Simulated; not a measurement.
Computed results, one entry a study. Some values are withheld and marked by numbers in brackets.

```
Bands by layer and vacuum level of monolayer Bi2Se3, strain -2 %
1.0
     4.06014    0.00000    0.00000
    -2.03007    3.51618    0.00000
     0.00000    0.00000   21.96618
Se Bi
3 2
Direct
  0.33333 0.66667 0.65920
  0.66667 0.33333 0.50000
  0.00000 0.00000 0.34080
  0.00000 0.00000 0.58713
  0.33333 0.66667 0.41287
# method: DFT, PBEsol, plane-wave PAW, scalar-relativistic; PAW set soft_1
# program: unnamed code
# settings of one run: cutoff 420 eV, 6×6×1 k-mesh, Fermi-Dirac occupations, smearing width 0.02 eV, photon energies (21.2, 40.8, 250, 1486.7, 5950) eV, gaussian fwhm 0.15 eV, lorentzian fwhm at zero 0.1 eV, lorentzian slope 0.08 eV per eV, sample temperature 300 K, light unpolarised, analyser angle 60 deg from the beam (unpolarised) or the polarisation (linear), emission gaussian fwhm 0.5 eV, emission angle 75 deg from the normal, DOS method Gaussian, spectral half width 0.05 eV, supercell matrix ([1, 0, 0], [0, 1, 0], [0, 0, 1]), paw, PAW set soft 1
# cost: 2 runs, 13 s in all on 4 threads of AMD EPYC 7B13 (Zen 3), shared host (the runs of this entry)
# notes: Spin–orbit coupling is left out, which matters for the heavy atoms here. The affinity uses the Kohn–Sham gap, which is too small, so the true affinity is lower and the true ionisation potential usually higher.
# ionisation potential: 5.90 eV
# electron affinity (Kohn–Sham): [1]
```

Fill in the bracketed values.

[1] electron affinity (Kohn–Sham) (Bi2Se3): 4.98 eV. The valence top of monolayer Bi2Se3, strain -2 % lies 5.90 eV below the vacuum and the lowest empty level 4.98 eV.

[Logs are printed without paths, hosts, clocks, repeated set-up lines and the standing remarks that a program may print on its own settings, such as how far it seeks lower states.]

[Hosts, paths, dates, database ids (printed as entryN), source tags and the programs' standing remarks are cut or masked in the printed files.]

[Maps of the electrostatic potential energy from the program leave out the sawtooth potential of an applied field or a dipole correction, so their vacuum need not be flat; work functions include it.]
